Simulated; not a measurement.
# From PBE to G0W0: InSe (P6_3/mmc)

How far does one-shot GW move the PBE gap of InSe (P6_3/mmc)?

Method: PBE, then G0W0 on it, plane waves, PAW.

Most raw output is cut from this account.

The database entry behind the starting cell differs from later determinations by our own check (c about 1.7 % long), so it need not match the best structure at ambient conditions.

In doubt: masses and optical values from hybrid runs of this build are listed as unsure (in some of the runs), which bears on the screening that GW takes from such a start.

### Step 1. The structure

It takes space group P6_3/mmc (No. 194, hexagonal). The conventional cell has a = 4.050 Å, b = 4.050 Å, c = 16.930 Å, α = 90.00°, β = 90.00°, γ = 120.00°. Nearest to In lie 3 Se at 2.52 Å. Se has 3 In at 2.52 Å nearest. Farther neighbours and most contacts between anions are not listed.

As a file:

```cif
data_structure
_symmetry_space_group_name_H-M 'P6_3/mmc'
_symmetry_Int_Tables_number 194
_cell_length_a 4.0500
_cell_length_b 4.0500
_cell_length_c 16.9300
_cell_angle_alpha 90.000
_cell_angle_beta 90.000
_cell_angle_gamma 120.000
_cell_volume 240.49
loop_
_atom_site_label
_atom_site_type_symbol
_atom_site_symmetry_multiplicity
_atom_site_Wyckoff_symbol
_atom_site_fract_x
_atom_site_fract_y
_atom_site_fract_z
_atom_site_occupancy
In1 In 4 f 0.33333 0.66667 0.15700 1
Se1 Se 4 f 0.33333 0.66667 0.60200 1
```

The start is a cell from the Crystallography Open Database. The default PAW set here is soft_2. Its files were made with PBE.

### Step 2. Relaxation

The structure is relaxed first.

This step: DFT, PBE, plane waves, PAW.

input.yaml

```yaml
crystal:
  lattice:
    - [4.05, 0.0, 0.0]
    - [-2.025, 3.5074028853, 0.0]
    - [0.0, 0.0, 16.93]
  atoms:
    - { symbol: In, position: [0.3333333333, 0.6666666667, 0.157] }
    - { symbol: In, position: [0.6666666667, 0.3333333333, 0.657] }
    - { symbol: In, position: [0.3333333333, 0.6666666667, 0.343] }
    - { symbol: In, position: [0.6666666667, 0.3333333333, 0.843] }
    - { symbol: Se, position: [0.3333333333, 0.6666666667, 0.602] }
    - { symbol: Se, position: [0.6666666667, 0.3333333333, 0.102] }
    - { symbol: Se, position: [0.3333333333, 0.6666666667, 0.898] }
    - { symbol: Se, position: [0.6666666667, 0.3333333333, 0.398] }
kpoints:
  mp_grid: { grid: [6, 6, 2] }
hamiltonian:
  xc: pbe
scf:
  occupations: { method: fermi_dirac, width: 0.02 }
relax:
  f_tol: 0.02
  max_steps: 60
```

Started as:

```bash
$ dft run input.yaml --threads 2 --pin off --max-ram 92160MiB --backend cuda --events-out ev --progress --plain --runs-dir out --devices 1 --max-vram 13GiB  # rebuilt from the run's record
```

It took 5.6 s on 1 × NVIDIA H100 80GB HBM3 (shared by 6 runs) with 2 threads of AMD EPYC 7R13 (Zen 3), shared host; peak memory 1 GiB.

The steps of the relaxation:

```csv
step,energy less that of the first step (eV),largest force component (eV/Å)
1,0.0000,2.8657
2,-1.7851,0.3490
3,-1.8223,0.1582
4,-1.8309,0.0066
5,-1.8309,0.0066
```

The run keeps the 24 symmetry operations that it works with, so distortions that break them were not tested.

The atoms that moved most (Å):

```csv
atom,dx,dy,dz,length
In2,0.000,0.000,0.174,0.174
In3,0.000,0.000,-0.174,0.174
In4,0.000,0.000,-0.174,0.174
In1,0.000,0.000,0.174,0.174
Se6,0.000,0.000,-0.172,0.172
Se7,0.000,0.000,0.172,0.172
Se8,0.000,0.000,0.172,0.172
Se5,0.000,0.000,-0.172,0.172
```

### Step 3. The PBE band structure

Levels along a band path and on the mesh show where this functional puts the band edges.

input.yaml

```yaml
crystal:
  lattice:
    - [4.05, 0.0, 0.0]
    - [-2.025, 3.5074028853, 0.0]
    - [0.0, 0.0, 16.93]
  atoms:
    - { symbol: In, position: [0.3333333333, 0.6666666667, 0.167295402] }
    - { symbol: In, position: [0.6666666667, 0.3333333333, 0.667295402] }
    - { symbol: In, position: [0.3333333333, 0.6666666667, 0.332704598] }
    - { symbol: In, position: [0.6666666667, 0.3333333333, 0.832704598] }
    - { symbol: Se, position: [0.3333333333, 0.6666666667, 0.5918148106] }
    - { symbol: Se, position: [0.6666666667, 0.3333333333, 0.0918148106] }
    - { symbol: Se, position: [0.3333333333, 0.6666666667, 0.9081851894] }
    - { symbol: Se, position: [0.6666666667, 0.3333333333, 0.4081851894] }
kpoints:
  mp_grid: { grid: [6, 6, 2] }
  band_path:
    path:
      - [[0.0, 0.0, 0.0], [0.5, 0.0, 0.0], [0.33333333, 0.33333333, 0.0], [0.0, 0.0, 0.0], [0.0, 0.0, 0.5], [0.5, 0.0, 0.5], [0.33333333, 0.33333333, 0.5], [0.0, 0.0, 0.5]]
      - [[0.5, 0.0, 0.5], [0.5, 0.0, 0.0]]
      - [[0.33333333, 0.33333333, 0.5], [0.33333333, 0.33333333, 0.0]]
    npoints: 10
hamiltonian:
  xc: pbe
scf:
  occupations: { method: fermi_dirac, width: 0.02 }
  n_extra_bands: 6
output:
  eigenvalues: true
  forces: true
  stress: true
  write_density: true
  write_potential: true
  elf: true
  volumetric_format: npy
```

It took 5.3 s on 1 × NVIDIA H100 80GB HBM3 (shared by 6 runs) with 2 threads; peak memory 1.1 GiB; 5.5 s of CPU time.

Numbers from this step:

```
pressure             : 1.325 GPa
filled bands         : 58
gap                  : 0.3527 eV
valence top at       : Γ
conduction bottom at : Γ
least direct gap     : 0.3527 eV
```

Over mesh and path the gap is 0.353 eV, direct, at k = Γ.

Electronic bands along the path, in eV, zero at the top of the highest nominally filled band:

```csv
point,band 55,band 56,band 57,band 58,band 59,band 60,band 61,band 62
Γ,-1.18,-1.11,-1.11,0.00,0.35,1.63,2.08,2.08
halfway,-1.72,-1.58,-0.94,-0.62,1.94,1.98,1.99,2.48
M,-2.04,-1.99,-1.98,-1.34,1.16,1.26,1.91,1.92
halfway,-2.35,-1.97,-1.90,-1.36,1.78,1.88,1.96,2.42
K,-2.06,-2.06,-1.67,-1.67,1.59,2.12,2.40,2.40
halfway,-2.02,-1.75,-0.89,-0.79,2.12,2.35,2.45,2.74
Γ,-1.18,-1.11,-1.11,0.00,0.35,1.63,2.08,2.08
halfway,-1.17,-1.12,-1.12,-0.38,0.72,1.50,2.08,2.09
A,-1.14,-1.14,-0.87,-0.87,1.16,1.16,2.09,2.09
halfway,-1.63,-1.63,-0.71,-0.71,1.89,1.89,2.27,2.27
L,-2.05,-2.05,-1.66,-1.66,1.49,1.49,1.60,1.60
halfway,-2.09,-2.09,-1.59,-1.59,1.88,1.88,2.12,2.12
H,-2.31,-2.31,-1.53,-1.53,1.82,1.82,2.28,2.28
halfway,-2.08,-2.08,-0.80,-0.80,2.21,2.21,2.63,2.63
A,-1.14,-1.14,-0.87,-0.87,1.16,1.16,2.09,2.09
jump to L,-2.05,-2.05,-1.66,-1.66,1.49,1.49,1.60,1.60
halfway,-2.10,-2.00,-1.90,-1.44,1.25,1.37,1.77,1.83
M,-2.04,-1.99,-1.98,-1.34,1.16,1.26,1.91,1.92
jump to H,-2.31,-2.31,-1.53,-1.53,1.82,1.82,2.28,2.28
halfway,-2.18,-2.18,-1.59,-1.59,1.65,2.02,2.34,2.34
K,-2.06,-2.06,-1.67,-1.67,1.59,2.12,2.40,2.40
```

ELF in the ac plane at fractional y = 0.333, with atoms of In and Se within 0.2 Å of it. It is the smooth field of the valence electrons, not physical close to the nuclei.

Ten even steps from '_' (0.02) to '@' (0.83), each cell a mean:
```
::--====::..________________
**##%%%%##++::..______..::==
**########++::::::::::::::==
--==++====::::::______..::::
::......::::--::..__..::--::
::______::==++++========++==
::..____::--====--------====
::::::::::::::::______..--::
==++****++--::::..__..::::::
####%%%%##++--::::::::::::==
**######**==::__________..--
..::::::..____..::::::..____
..______..--**%%@@@@@@@@##==
++::__..==##@@@@##**##%%@@%%
++::..::==##@@%%++--++##@@%%
--::::::::==**##%%##%%####++
::::::::::::::::------::::::
--==++==--::..____________..
--======--::..__________....
::::::::::::--==========--::
--::..::--++##%%%%##%%%%%%**
**::....++%%@@%%==::--##@@%%
==..____--##@@@@@@%%%%@@@@%%
__________..==**%%%%%%##++::
```
Columns run along a (4.0 Å), rows up along c (16.9 Å). Atoms in or near the plane, at fractional coordinates: In at (0.67, 0.67), In at (0.67, 0.83), Se at (0.67, 0.09), Se at (0.67, 0.41).

Valence density in the ac plane at fractional y = 0.333, with atoms of In and Se within 0.2 Å of it. It is the smooth field of the valence electrons, not physical close to the nuclei.

Values in e/Å³, 24 rows by 14 columns, each cell a mean:
```
 0  0  0  0  0  0  0  0  0  0  0  0  0  0
 0  0  0  0  0  0  0  0  0  0  0  0  0  0
 0  0  0  0  0  0  0  0  1  1  1  0  0  0
 0  0  0  0  0  0  1  2  6  9  7  3  1  0
 0  0  0  0  0  0  1  2  4  6  5  2  1  0
 0  0  0  0  0  0  0  0  0  1  0  0  0  0
 0  0  0  0  0  0  0  0  1  1  1  1  0  0
 0  0  0  0  0  0  1  2  6  9  7  4  1  0
 0  0  0  0  0  0  1  1  4  6  5  2  1  0
 0  0  0  0  0  0  0  0  0  0  0  0  0  0
 0  0  0  0  0  0  0  0  0  0  0  0  0  0
 0  0  0  0  0  0  0  0  0  0  0  0  0  0
 0  0  0  0  0  0  0  0  0  0  0  0  0  0
 0  0  0  0  0  0  1  2  8 15 10  3  1  0
 0  0  0  0  0  0  1  2 10 20 13  4  1  0
 0  0  0  0  0  0  0  0  1  1  1  0  0  0
 0  0  0  0  0  0  0  0  0  0  0  0  0  0
 0  0  0  0  0  0  0  0  0  0  0  0  0  0
 0  0  0  0  0  0  0  0  0  0  0  0  0  0
 0  0  0  0  0  0  0  0  0  0  0  0  0  0
 0  0  0  0  0  0  0  1  1  2  1  1  0  0
 0  0  0  0  0  0  1  2 13 28 18  5  1  0
 0  0  0  0  0  0  0  1  3  6  4  2  0  0
 0  0  0  0  0  0  0  0  0  0  0  0  0  0
```
Columns run along a (4.0 Å), rows up along c (16.9 Å). Atoms in or near the plane, at fractional coordinates: In at (0.67, 0.67), In at (0.67, 0.83), Se at (0.67, 0.09), Se at (0.67, 0.41).

### Step 4. The quasiparticle correction

G0W0 replaces the xc potential by a self-energy built once from the orbitals of the start. Levels are corrected in the window of bands that the input names, at points of the mesh.

This step: G0W0 on PBE, plane waves, PAW.

input.yaml, the sections that differ from step 3:

```yaml
kpoints:
  mp_grid: { grid: [6, 6, 2] }
scf:
  occupations: { method: fixed }
gw:
  n_empty_bands: 904
  ecut_chi: 140.0
  qp_bands: [v2, c2]
  qp_kpoints: band_edges
  screening: { model: contour_deformation }
# crystal, hamiltonian: as in step 3
# output: removed
```

The job ended after 2.1 min (1 × NVIDIA H100 80GB HBM3 (shared by 6 runs) with 2 threads; peak memory 4.4 GiB; 3.5 min of CPU time).

This step gave:

```yaml
bands_summed: 962
rpa_eps_infinity_on_this_mesh_eigenvalues: 8.082, 8.082, 34.17
plane_waves_in_the_screening_matrix: 897
q_points_in_the_mesh: 72
g0w0_gap_over_the_corrected_points: 1.106 eV
k_of_the_valence_top: 0, 0, 0
k_of_the_conduction_bottom: 0, 0, 0
starting_gap_on_the_mesh: 0.3527 eV
z_at_the_valence_top: 0.7124
z_at_the_conduction_bottom: 0.7364
least_direct_g0w0_gap_over_the_corrected_points: 1.106 eV
```

Over 11 of 14 irreducible mesh points the G0W0 gap is 1.106 eV, direct, at k = Γ. The PBE gap of this run on the mesh is 0.353 eV. The two states that bound the G0W0 gap lie that far apart at the start, so the correction of the gap is 1.106 − 0.353 = +0.753 eV. The program marks 7 of the 44 corrected levels as in doubt (energies apart, Σc rises), among them the valence top.

Labels follow the order of the start: v1 is the top filled band, c1 the lowest empty one; levels that stay degenerate share a row, the window can cut a multiplet, doubted levels are not marked in this list, bands outside the window were not corrected, and the list may be a part of the corrected levels. The levels before and after the correction (eV, zero at the valence-band top of each column):

```csv
,conduction bottom,valence top
Kohn-Sham,0.35,0.00
G0W0,1.11,0.00
```

```csv
,level,occupation,energy (eV)
Kohn-Sham,Γ v2,2,-1.109
Kohn-Sham,Γ v1,2,0.000
Kohn-Sham,Γ c1,0,0.353
Kohn-Sham,Γ c2,0,1.632
G0W0,Γ v2,2,-1.120
G0W0,Γ v1,2,0.000
G0W0,Γ c1,0,1.106
G0W0,Γ c2,0,2.428
```

The parts of the quasiparticle energy for the two states that bound the G0W0 gap, in eV on the run's own scale (QP = start + Σx + Σc − Vxc, with Σc at the quasiparticle energy):

```csv
edge,k,band,start,Σx,Σc,Vxc,Z,QP
valence top,Γ,58,6.918,−16.253,0.837,−14.705,0.712,6.207
conduction bottom,Γ,59,7.270,−10.394,−3.207,−13.643,0.736,7.312
```

### Step 5. Spin-orbit coupling

This run has two-component orbitals with spin-orbit coupling.

This step: DFT, PBE with spin-orbit coupling, plane waves, PAW.

input.yaml, the sections that differ from step 4:

```yaml
kpoints:
  mp_grid: { grid: [6, 6, 2] }
  band_path:
    path:
      - [0.0, 0.0, 0.0]
      - [0.5, 0.0, 0.0]
      - [0.33333333, 0.33333333, 0.0]
      - [0.0, 0.0, 0.5]
      - [0.5, 0.0, 0.5]
      - [0.33333333, 0.33333333, 0.5]
    npoints: 1
scf:
  occupations: { method: fermi_dirac, width: 0.02 }
  n_extra_bands: 12
magnetization:
  noncollinear: true
  spin_orbit: true
output:
  eigenvalues: true
  forces: true
  stress: true
  write_density: true
  write_potential: true
  elf: true
  volumetric_format: npy
# crystal, hamiltonian: as in step 4
# gw: removed
```

The job ended after 9.6 s (1 × NVIDIA H100 80GB HBM3 (shared by 6 runs) with 2 threads; peak memory 1.4 GiB).

Numbers from this step:

| Quantity | Value |
| --- | --- |
| pressure | 1.292 GPa |
| gap | 0.3283 eV |
| valence top at | Γ |
| conduction bottom at | Γ |
| least direct gap | 0.3283 eV |

Over mesh and listed points the gap is 0.328 eV, direct, at k = Γ. PBE+SOC against PBE: 0.328 − 0.353 = −0.025 eV, with the same mesh, set of files (read in its fully relativistic form for the spin-orbit run) and cutoff, and both edges at the same k points. The spin-orbit run sees mesh and listed points alone, so its gap is an upper bound: the coupling can move an edge off these points, and the change over the zone, its sign included where it is small, is not known.

### Step 6. The runs together

Each gap is the least one over the points named; times are wall times on shared hosts, not benchmarks. A G0W0 time includes the run's own self-consistent start. Runs with listed points see these and the mesh alone, so an edge that moves elsewhere is missed. Rows marked * are further runs, not shown as steps, whose inputs differ from the G0W0 step on the same start in the columns given; solver thresholds can differ too. Rows marked ? have an edge level that the program doubts.

```csv
level,mesh,"files, cutoff","bands summed, screening",points,gap (eV),valence top,conduction bottom,least direct gap (eV),time
PBE,6×6×2,"soft_2 PAW, 420 eV",-,mesh and path,0.353,Γ,Γ,0.353,5.3 s
PBE+SOC,6×6×2,"soft_2 PAW, 420 eV",-,mesh and listed points,0.328,Γ,Γ,0.328,9.6 s
G0W0@PBE*?,6×6×2,"soft_2 PAW, 420 eV","206, 42 eV",11 of 14 irreducible mesh points,1.068,Γ,Γ,1.068,25 s
G0W0@PBE*,6×6×2,"soft_2 PAW, 420 eV","478, 84 eV",11 of 14 irreducible mesh points,0.912,Γ,Γ,0.912,41 s
G0W0@PBE?,6×6×2,"soft_2 PAW, 420 eV","962, 140 eV",11 of 14 irreducible mesh points,1.106,Γ,Γ,1.106,2.1 min
G0W0@PBE*,6×6×2,"soft_2 PAW, 420 eV","478, 84 eV, plasmon pole",11 of 14 irreducible mesh points,1.066,Γ,Γ,1.066,54 s
```

### Step 7. Summary of results

* PBE gap over mesh and path: 0.353 eV, direct, at k = Γ
* G0W0@PBE gap over 11 of 14 irreducible mesh points: 1.106 eV, direct, at k = Γ
* PBE+SOC gap over mesh and listed points: 0.328 eV
* GW settings: 6×6×2 mesh, 904 empty bands, screening to 140 eV
* known limits: finite bands, screening cutoff and k mesh; no spin-orbit coupling in G0W0; d shells not analysed; large ε∞ on the G0W0 mesh

**Reading.** Over 11 of 14 irreducible mesh points the G0W0 gap is 1.106 eV, direct, at k = Γ. The PBE gap of this run on the mesh is 0.353 eV. The two states that bound the G0W0 gap lie that far apart at the start, so the correction of the gap is 1.106 − 0.353 = +0.753 eV. The valence state moves by 6.207 − 6.918 = −0.711 eV and the conduction state by 7.312 − 7.270 = +0.042 eV, on the run's own scale; how far single levels stand from their limit in bands is not shown. Both edges that PBE shows over mesh and path lie at k points where levels were corrected. Levels at other points were not corrected, so a lower G0W0 gap elsewhere in the zone is not ruled out. From 206 bands and 42 eV to 962 bands and 140 eV the gap moves by 1.106 − 1.068 = +0.038 eV (rung by rung 1.068, 0.912, 1.106 eV); bands and screening cutoff rise together, so their parts are not told apart. An edge row is in doubt in the runs with 206 and 962 bands, so no limit is drawn and it is not known. With the plasmon pole model in place of the contour deformation model and all else as in the G0W0@PBE row with 478 bands, the gap differs by 1.066 − 0.912 = +0.154 eV. G0W0 on other starts in this series, not shown as steps and not all at these settings: 1.439 eV on HSE06 (6×6×2, soft_2 PAW, 478 bands, 84 eV) and 0.868 eV on LDA (6×6×2, soft_2 PAW, 478 bands, 84 eV). The program doubts an edge level of G0W0@LDA with 478 bands (6×6×2, soft_2 PAW). PBE+SOC against PBE: 0.328 − 0.353 = −0.025 eV, with the same mesh, set of files (read in its fully relativistic form for the spin-orbit run) and cutoff, and both edges at the same k points. The spin-orbit run sees mesh and listed points alone, so its gap is an upper bound: the coupling can move an edge off these points, and the change over the zone, its sign included where it is small, is not known. What spin-orbit coupling does to the G0W0 levels was not computed, so no sum with the G0W0 gap is formed. For the G0W0 step: the program marks 7 of the 44 corrected levels as in doubt (energies apart, Σc rises), among them the valence top. The G0W0 runs are scalar-relativistic. One-shot GW is known to converge slowly in bands for compounds with shallow d shells. The cell holds In; the filling of the d shell and its place against the gap were not analysed here. The largest eigenvalue of the RPA ε∞ is large: 34 in G0W0@PBE (6×6×2, 962 bands), 34 in G0W0@PBE (6×6×2, 206 bands), 34 in G0W0@PBE (6×6×2, 478 bands) and 34 in G0W0@PBE (6×6×2, 478 bands). A perturbation-theory run of this series on PBE, not shown as a step (6×6×2 (response on 1536 points) mesh, soft_2 PAW), gives 8.1 and 9.1, so a mesh with so large a value overstates the long-range screening, which bears on the G0W0 gap by an amount not known here. No pair of G0W0 runs that differ in the mesh alone is shown (6×6×2 is a supercell whose nearest images lie 24 Å apart), so the error from the mesh is not known here. G0W0@PBE runs of this series with other atomic data on the same mesh, not shown as steps, give 0.915 eV (hard PAW, 710 eV, 494 bands, screening to 84 eV; the table's row with the same empty bands and screening cutoff has 0.912 eV); where bands and cutoffs differ too, the part of the files is not isolated.

[Paths, hosts, dates, memory and timing lines, banners, echoed tables and standing remarks are left out of the program output.]

[Logs are printed without paths, hosts, clocks, repeated set-up lines and the standing remarks that a program may print on its own settings, such as how far it seeks lower states.]

[Runs of the session that timed out or met a known fault of the program may be left out.]

[Cells called generated may have been cut or substituted from an entry of the Crystallography Open Database or the Materials Project.]

[Hosts, paths, dates, database ids (printed as entryN), source tags and the programs' standing remarks are cut or masked in the printed files.]

[Where an RPA ε∞ is given, it is that of the G0W0 mesh and is not shown converged in it. Names of k-points follow the symmetry that the program found, which can be lower than the space group named. Band edges on a path are those of the sampled points; other points can move an edge, and change direct to indirect where valleys lie close.]

[Hybrid gaps are those of their k-mesh and are not shown converged in it.]
